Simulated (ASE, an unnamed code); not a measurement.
## Convergence of a linear-scaling basis for I-4 (COD entry) Al2CdS4, size series (112 atoms)

Aim: test how closely localised support functions follow the reference on I-4 (COD entry) Al2CdS4, size series (112 atoms), and at what cost. A setting counts as converged where the r.m.s. difference of forces stays under 1 % of the r.m.s. force.

Main program and level: unnamed code; Kohn-Sham DFT, LDA, PAW (set soft_2), plane waves.

### 1. Set-up

The cell holds 112 atoms: 32 Al, 16 Cd and 64 S. Cell: a = 11.128 Å, b = 11.128 Å, c = 20.640 Å, α = 90.0°, β = 90.0°, γ = 90.0°. It derives from Al2CdS4 (I-4, COD entry), repeated 2×2×2. I-4 (COD entry) Al2CdS4 (cell 5.564, 5.564, 10.32, 90, 90, 90), 2 x 2 x 2 conventional cells; every coordinate displaced by a Gaussian of 0.08 Å.

Limits known from the start: Only the Γ point is sampled, in a cell whose shortest periodic width is 11 Å.

### 2. Plane-wave single point

This run is the reference for what follows, at a cutoff of 420 eV.

The input, input.yaml:

```yaml
crystal:
  lattice:
    - [11.128, 0.0, 0.0]
    - [0.0, 11.128, 0.0]
    - [0.0, 0.0, 20.64]
  atoms:
    - { symbol: Al, position: [0.00761, 0.25193, 0.1261] }
    - { symbol: Al, position: [0.24717, 0.99757, 0.37622] }
    - { symbol: Al, position: [0.01222, 0.00187, 0.99458] }
    - { symbol: Al, position: [0.24541, 0.24954, 0.24399] }
    - { symbol: Cd, position: [0.2492, 0.25611, 0.99879] }
    - { symbol: Cd, position: [0.99832, 0.99383, 0.25264] }
    - { symbol: S, position: [0.13999, 0.11753, 0.06518] }
    - { symbol: S, position: [0.38062, 0.38684, 0.05924] }
    - { symbol: S, position: [0.12336, 0.387, 0.43542] }
    - { symbol: S, position: [0.36543, 0.12688, 0.43403] }
    - { symbol: S, position: [0.36116, 0.36889, 0.3091] }
    - { symbol: S, position: [0.11665, 0.13245, 0.30517] }
    - { symbol: S, position: [0.37323, 0.1298, 0.18515] }
    - { symbol: S, position: [0.1304, 0.37355, 0.17767] }
    - { symbol: Al, position: [0.99817, 0.25574, 0.62531] }
    - { symbol: Al, position: [0.24261, 0.98746, 0.88007] }
    - { symbol: Al, position: [0.00519, 0.00063, 0.50764] }
    - { symbol: Al, position: [0.25757, 0.266, 0.75008] }
    - { symbol: Cd, position: [0.25418, 0.24919, 0.50582] }
    - { symbol: Cd, position: [0.99843, 0.99635, 0.74982] }
    - { symbol: S, position: [0.13143, 0.11549, 0.56248] }
    - { symbol: S, position: [0.36916, 0.37919, 0.5713] }
    - { symbol: S, position: [0.12607, 0.37157, 0.92929] }
    - { symbol: S, position: [0.37072, 0.12484, 0.93512] }
    - { symbol: S, position: [0.37637, 0.3793, 0.82221] }
    - { symbol: S, position: [0.11905, 0.12501, 0.81966] }
    - { symbol: S, position: [0.36959, 0.12584, 0.68518] }
    - { symbol: S, position: [0.1311, 0.37021, 0.67993] }
    - { symbol: Al, position: [0.99777, 0.74839, 0.12629] }
    - { symbol: Al, position: [0.27072, 0.48138, 0.37829] }
    - { symbol: Al, position: [0.00048, 0.50661, 0.00065] }
    - { symbol: Al, position: [0.26489, 0.74612, 0.24304] }
    - { symbol: Cd, position: [0.25763, 0.7473, 0.00141] }
    - { symbol: Cd, position: [0.99152, 0.50068, 0.24341] }
    - { symbol: S, position: [0.1337, 0.6271, 0.06759] }
    - { symbol: S, position: [0.37313, 0.88354, 0.06556] }
    - { symbol: S, position: [0.12212, 0.86333, 0.43775] }
    - { symbol: S, position: [0.37711, 0.6225, 0.43739] }
    - { symbol: S, position: [0.37033, 0.87165, 0.3141] }
    - { symbol: S, position: [0.12081, 0.63686, 0.31306] }
    - { symbol: S, position: [0.35913, 0.62447, 0.18928] }
    - { symbol: S, position: [0.1357, 0.87819, 0.17712] }
    - { symbol: Al, position: [0.0032, 0.74252, 0.62099] }
    - { symbol: Al, position: [0.25219, 0.49984, 0.87248] }
    - { symbol: Al, position: [0.99494, 0.50373, 0.50055] }
    - { symbol: Al, position: [0.25601, 0.75406, 0.74746] }
    - { symbol: Cd, position: [0.24591, 0.75671, 0.50138] }
    - { symbol: Cd, position: [0.99359, 0.49901, 0.75442] }
    - { symbol: S, position: [0.11097, 0.6163, 0.56557] }
    - { symbol: S, position: [0.3746, 0.8815, 0.56889] }
    - { symbol: S, position: [0.11098, 0.88011, 0.93394] }
    - { symbol: S, position: [0.38121, 0.62352, 0.93552] }
    - { symbol: S, position: [0.38235, 0.85505, 0.81063] }
    - { symbol: S, position: [0.12338, 0.63919, 0.81075] }
    - { symbol: S, position: [0.36624, 0.62215, 0.67874] }
    - { symbol: S, position: [0.12715, 0.87359, 0.6856] }
    - { symbol: Al, position: [0.50902, 0.24944, 0.12432] }
    - { symbol: Al, position: [0.74479, 0.99788, 0.37835] }
    - { symbol: Al, position: [0.49112, 0.00195, 0.00159] }
    - { symbol: Al, position: [0.75381, 0.2591, 0.24358] }
    - { symbol: Cd, position: [0.75161, 0.25241, 0.00218] }
    - { symbol: Cd, position: [0.49425, 0.99039, 0.24556] }
    - { symbol: S, position: [0.61764, 0.11992, 0.06652] }
    - { symbol: S, position: [0.87282, 0.38528, 0.06277] }
    - { symbol: S, position: [0.6038, 0.36183, 0.43487] }
    - { symbol: S, position: [0.87939, 0.12243, 0.43418] }
    - { symbol: S, position: [0.87438, 0.36981, 0.31568] }
    - { symbol: S, position: [0.61831, 0.12925, 0.31954] }
    - { symbol: S, position: [0.85242, 0.13026, 0.19035] }
    - { symbol: S, position: [0.62087, 0.37646, 0.18438] }
    - { symbol: Al, position: [0.50177, 0.23762, 0.63031] }
    - { symbol: Al, position: [0.74703, 0.00762, 0.88055] }
    - { symbol: Al, position: [0.49866, 0.00759, 0.50026] }
    - { symbol: Al, position: [0.75018, 0.23811, 0.75191] }
    - { symbol: Cd, position: [0.74641, 0.2582, 0.50308] }
    - { symbol: Cd, position: [0.49387, 0.997, 0.75118] }
    - { symbol: S, position: [0.62818, 0.12366, 0.56806] }
    - { symbol: S, position: [0.87444, 0.38419, 0.56339] }
    [... 28 atom lines left out ...]
    - { symbol: S, position: [0.63486, 0.87655, 0.94197] }
    - { symbol: S, position: [0.87646, 0.61635, 0.93347] }
    - { symbol: S, position: [0.87108, 0.87113, 0.81869] }
    - { symbol: S, position: [0.63156, 0.63244, 0.80873] }
    - { symbol: S, position: [0.86355, 0.63557, 0.68095] }
    - { symbol: S, position: [0.62703, 0.8746, 0.6856] }
kpoints:
  mp_grid: { grid: [1, 1, 1] }
hamiltonian:
  xc: lda
scf:
  occupations: { method: fermi_dirac, width: 0.05 }
output:
  forces: true
  stress: true
  populations: true
  dos:
    method: { smearing: { sigma: 0.08 } }
    de: 0.1
    projected: { site_lists: { Al: [Al], Cd: [Cd], S: [S] } }
  eigenvalues: true
  write_density: true
  write_potential: true
  volumetric_format: npy
```

The run is started by

```
$ dft run input.yaml --threads 8 --pin off --max-ram 15872MiB --backend cpu --events-out ev --progress --plain --runs-dir out
```

Log:

```text
Engine: dft, x86_64-unknown-linux-gnu
Pseudopotentials: kind: paw
Pseudopotential: Al, paw, valence charge 3, recommended cutoff 420 eV (normal), Al.paw
Pseudopotential: Cd, paw, valence charge 20, recommended cutoff 420 eV (normal), Cd.paw
Pseudopotential: S, paw, valence charge 6, recommended cutoff 420 eV (normal), S.paw
[... 3 lines on functional and potentials left out ...]
Crystal: 112 atoms, lattice volume = 2555.900 Å³
Basis set: ecut = 420 eV, 49985 PW (Γ)
Bands: 512, of which v1, the nominal top of the filled ones, is band 400 counted from 1 (399 counted from 0)
Symmetry: 1 space group operations
Space group: P1 (ITA 1), of the structure as read, at distance tolerance 1.4e-4 Å
k-points: 1
[... 10 lines on functional and potentials left out ...]
Initial density: superposition of atomic densities (neutral atoms: chi_scale 0, normalization atom), corrected by the library's trained network
Initial wavefunctions: pseudopotential atomic-orbital guess
Functional: x = slater, c = lda
SCF iter   1: F=—  HF=-202040.708043 eV  |F-HF|=—  |Δ(HF+E_count)|=         —  Δρ=5.79e-3  dr2=8.08e-1  ethr=1.77e-3  ⟨swp⟩=6.0  Hψ=2026  notcnv=0  defer=46
preconditioner: auto → Resta (q_TF=auto, 2.248 Å⁻¹)  ε∞=4.6  [insulator: Δε(μ)=1.822 eV  Ē_g=10.043 eV  σ=0.050 eV  W_gap=1.00  n_scr=490 (ndim 8)  ℏωp=19.0 eV  f_vac=0.004  D(μ)=0.00/eV (n_scr^D=0)  ε∞_Penn≈4.6]
SCF iter   2: F=—  HF=-202040.533064 eV  |F-HF|=—  |Δ(HF+E_count)|=   1.75e-1  Δρ=2.69e-3  dr2=1.72e-1  ethr=1.01e-4  ⟨swp⟩=2.0  Hψ=669  notcnv=0  defer=77
SCF iter   3: F=—  HF=-202040.485986 eV  |F-HF|=—  |Δ(HF+E_count)|=   4.71e-2  Δρ=7.19e-4  dr2=1.17e-2  ethr=2.16e-5  ⟨swp⟩=2.0  Hψ=600  notcnv=0  defer=77
SCF iter   4: F=—  HF=-202040.483796 eV  |F-HF|=—  |Δ(HF+E_count)|=   2.19e-3  Δρ=1.72e-4  dr2=8.99e-4  ethr=1.46e-6  ⟨swp⟩=3.0  Hψ=889  notcnv=0  defer=77
SCF iter   5: F=—  HF=-202040.483825 eV  |F-HF|=—  |Δ(HF+E_count)|=   2.98e-5  Δρ=5.06e-5  dr2=7.41e-5  ethr=1.12e-7  ⟨swp⟩=2.0  Hψ=680  notcnv=0  defer=77
SCF iter   6: F=—  HF=-202040.482811 eV  |F-HF|=—  |Δ(HF+E_count)|=   1.01e-3  Δρ=1.27e-5  dr2=6.36e-6  ethr=9.26e-9  ⟨swp⟩=2.0  Hψ=682  notcnv=0  defer=77
SCF iter   7: F=—  HF=-202040.482811 eV  |F-HF|=—  |Δ(HF+E_count)|=   1.46e-7  Δρ=3.73e-6  dr2=4.99e-7  ethr=7.95e-10  ⟨swp⟩=2.0  Hψ=772  notcnv=0  defer=77
SCF iter   8: F=-202040.482811 eV  HF=-202040.482811 eV  |F-HF|=1.52e-8  |Δ(HF+E_count)|=   3.95e-8  Δρ=1.21e-6  dr2=4.87e-8  ethr=1.25e-11  ⟨swp⟩=19.0  Hψ=4191  notcnv=0
SCF 1 converged in 8 iterations: F = -202040.482811 eV  dr2 = 4.87e-8
  greatest PAW one-centre occupation: 1.000 electrons in one spin orbital (limit 2), on the Cd atom at site 102 (counted from 0), in its partial waves of l = 0
SCF converged after 8 iterations
Free energy (F): -202040.482811 eV
Harris-Foulkes:  -202040.482811 eV  (|F-HF|=1.52e-8)
Internal energy: -202040.482811 eV  (E = F + TS)
E sigma→0 (E₀):  -202040.482811 eV
Entropy (-TS):   -0.000000 eV (-0.000 meV/atom)
Fermi energy:    5.658121 eV
--- Per-component energies (eV) ---
  E_band       = -9286.210197
  E_kinetic    = 15657.405551
  E_local      = -86988.934264  (includes V_loc(G=0)·N_el)
  E_nonlocal   = 2863.739811
  E_hartree    = 39191.143802
  E_xc         = -10213.968442
  E_vxc        = -10079.803686  (∫ρ·V_xc dr)
  E_paw        = -113733.315142  (= ΣΔE_a)
  E_vpaw       = -9120.903072  (= ΣTr[D̂ρ^β])
  E_aug_tail   = 0.000158  (compensation charges beyond the density's cutoff)
  E_ewald      = -48840.406956
  E_core_change = 23.852672  (= ΣΔE_core)
  E_smearing   = -0.000000  (= −TS)
  E_closure    = -0.000000  (closes the sum)
  Σ components = -202040.482811   (vs F -202040.482811, Δ=0.00e0)
--- Forces (eV/Å), atoms counted from 1 ---
  atom   1  Al    -1.09560500    -0.80814229    -0.57187515
  atom   2  Al    -0.62086257    -0.22310570    -0.41970608
  atom   3  Al    -1.38094701     0.76334417     1.69790331
  atom   4  Al    -0.27907119    -0.39238099     0.01453558
  atom   5  Cd     0.09290965     0.27140241     0.34318528
  atom   6  Cd    -0.08027359    -0.46721627    -1.32270679
  atom   7  S     -2.22305020    -0.31620329     0.45135928
  atom   8  S      1.29159628    -0.18715686     1.23212521
  atom   9  S     -0.13190141     0.24135848     0.16118658
  atom  10  S      1.25611734    -1.53346962    -0.55099722
  atom  11  S      0.36544343    -0.72841506    -0.13859796
  atom  12  S      2.26123022     0.77474976     1.60048726
  atom  13  S     -0.29418291     1.44463104    -0.92278637
  atom  14  S      0.48933462    -0.45089139     0.13532013
[...]
atom 111  S      0.17858680     0.53168388     0.22282403
  atom 112  S      0.36882727    -1.12549381    -0.57776021
  max |Σ_I F_I| component: 5.66e-5 eV/Å
--- Stress (GPa, compression-positive) ---
       -3.603570       0.335253      -0.531985
        0.335253      -3.437490       0.483731
       -0.531985       0.483731      -2.360414
  P = ⅓ Tr σ = -3.1338 GPa (-31.338 kbar)
--- Band table (eV) ---
  k-point 0: bands = ["-97.0649", "-97.0539", "-96.9207", "-96.9013", [... 496 levels ...], "10.4005", "10.4571", "10.4682", "10.5036", "10.5106", "10.5548", "10.5685", "10.5937", "10.6317", "10.6518", "10.6782", "10.6906"]
--- Löwdin populations: 112 sites ---
  site symbol       q [e]
     0     Al      2.4968
     1     Al      2.4624
     2     Al      2.4345
[...]
111      S      6.4778
  spilling = 0.009034 (of n_electrons = 800.000000)
```

The job ended after 20 s (8 threads of Intel Xeon Platinum 8488C (Sapphire Rapids), shared host; peak memory 3.4 GiB; 2.2 min of CPU time).

Reading the cycles: dr2 is the Hartree energy of the density residual (eV), the measure of convergence; HF is the Harris–Foulkes estimate of the energy, which meets the free energy F at convergence.

Numbers from this run:

```
free energy                                      : -202040.4828 eV
free energy per atom                             : -1803.9329 eV/atom
SCF cycles                                       : 8
pressure                                         : -3.134 GPa
r.m.s. force component                           : 1.061 eV/Å
longest force                                    : 4.719 eV/Å
Fermi energy                                     : 5.658 eV
gap (highest filled to lowest empty level) : 1.871 eV
spilling of the projection                       : 0.009034
```

Length of the force by element:

| element | coordination | atoms | mean length of the force (eV/Å) | spread | least | most |
| --- | --- | --- | --- | --- | --- | --- |
| Al | all | 32 | 1.51 | 0.811 | 0.482 | 4.72 |
| Cd | all | 16 | 1.20 | 0.616 | 0.380 | 2.13 |
| S | all | 64 | 1.82 | 0.824 | 0.319 | 4.07 |

Löwdin charges by element (they lack the spilled electrons, 0.065 e an atom on average):

| element | coordination | atoms | mean charge (e) | spread | least | most |
| --- | --- | --- | --- | --- | --- | --- |
| Al | all | 32 | 0.535 | 0.0222 | 0.496 | 0.582 |
| Cd | all | 16 | 1.32 | 0.01 | 1.30 | 1.34 |
| S | all | 64 | -0.485 | 0.0268 | -0.566 | -0.423 |

Density of states as counts of states in windows of 1 eV (from the Fermi level), total and the larger projections:

| from (eV) | to (eV) | total | S p | Cd d | Al p | Al s |
| --- | --- | --- | --- | --- | --- | --- |
| -10 | -9 | 24.5 | 1.8 | 21.6 | 0.3 | 0.4 |
| -9 | -8 | 135.5 | 6.4 | 124.0 | 1.5 | 0.9 |
| -8 | -7 | 0.0 | 0.0 | 0.0 | 0.0 | 0.0 |
| -7 | -6 | 37.8 | 21.8 | 1.0 | 2.1 | 9.6 |
| -6 | -5 | 39.9 | 23.7 | 1.2 | 2.5 | 5.6 |
| -5 | -4 | 65.2 | 46.3 | 1.3 | 10.9 | 1.7 |
| -4 | -3 | 78.5 | 62.1 | 1.5 | 10.1 | 1.0 |
| -3 | -2 | 99.1 | 85.6 | 2.5 | 6.0 | 0.7 |
| -2 | -1 | 61.7 | 56.0 | 1.3 | 1.8 | 0.3 |
| -1 | 0 | 1.7 | 1.5 | 0.0 | 0.0 | 0.0 |
| 0 | 1 | 1.9 | 0.3 | 0.0 | 0.0 | 0.6 |
| 1 | 2 | 16.2 | 2.5 | 0.0 | 5.5 | 2.9 |
| 2 | 3 | 57.8 | 12.8 | 0.1 | 15.5 | 12.3 |
| 3 | 4 | 68.7 | 14.6 | 0.1 | 22.8 | 9.0 |

The curve was stored every 0.100 eV, coarse against its broadening of 0.08 eV, so these counts are rough.

Between -26 and -10 eV lie 128 more states.

The stored curve holds about 672 of the 800 electrons; the rest, give or take the few that broadening carries across the Fermi level, lie in deeper levels below its range.

The levels nearest the highest filled one (over half full), pooled over k-points and spins:

| level less the highest filled one (eV) | occupation |
| --- | --- |
| -0.382 | 2 |
| -0.352 | 2 |
| -0.284 | 2 |
| -0.226 | 2 |
| -0.101 | 2 |
| 0 | 2 |
| 1.87 | 0 |
| 2.47 | 0 |
| 2.57 | 0 |
| 2.61 | 0 |
| 2.66 | 0 |
| 2.70 | 0 |

Valence density in the ac plane at fractional y = 0.001, with atoms of Al and Cd within 0.2 Å of it. It is the smooth field of the valence electrons, not physical close to the nuclei.

Ten steps, logarithmic in the rise over the least value, from '_' (0 e/Å³) to '@' (16 e/Å³), each cell a mean:
```
__........____________........__..........____________........
............................________..........................
______........____......________________....____........______
______................__________________................______
::::..........__________....::--::........________..........::
@@%%==::________________::++%%@@@@**::..______________..--**@@
%%##==..______________..::==##%%##++::..______________..::++%%
..........____________..................______________........
______________________________________________________________
______________________________________________________________
............__________....................____________........
____......______________......____....________________......__
........______________........__........______________........
______......................______..........................__
________......____......______________......____........______
________......__........______________..................______
--::........______............::............____..........::--
@@%%++::..____________..::++%%@@%%++::..______________..--**@@
%%**--..______________..::++%%@@%%++::..______________..::++##
..........____________........::..........__________________..
______________________________________________________________
______________________________________________________________
__..........________......................__________..........
__........____________......______......________________......
```
Columns run along a (11.1 Å), rows up along c (20.6 Å). Atoms in or near the plane, at fractional coordinates: Al at (0.25, 0.38), Al at (0.01, 0.99), Cd at (0.00, 0.25), Al at (0.24, 0.88), Al at (0.01, 0.51), Cd at (0.00, 0.75), Al at (0.74, 0.38), Al at (0.49, 0.00), Cd at (0.49, 0.25), Al at (0.75, 0.88), Al at (0.50, 0.50), Cd at (0.49, 0.75).

[end of part 1 of 2]

[Logs are printed without paths, hosts, clocks, repeated set-up lines and the standing remarks that a program may print on its own settings, such as how far it seeks lower states.]

[Hosts, paths, dates, database ids (printed as entryN), source tags and the programs' standing remarks are cut or masked in the printed files.]
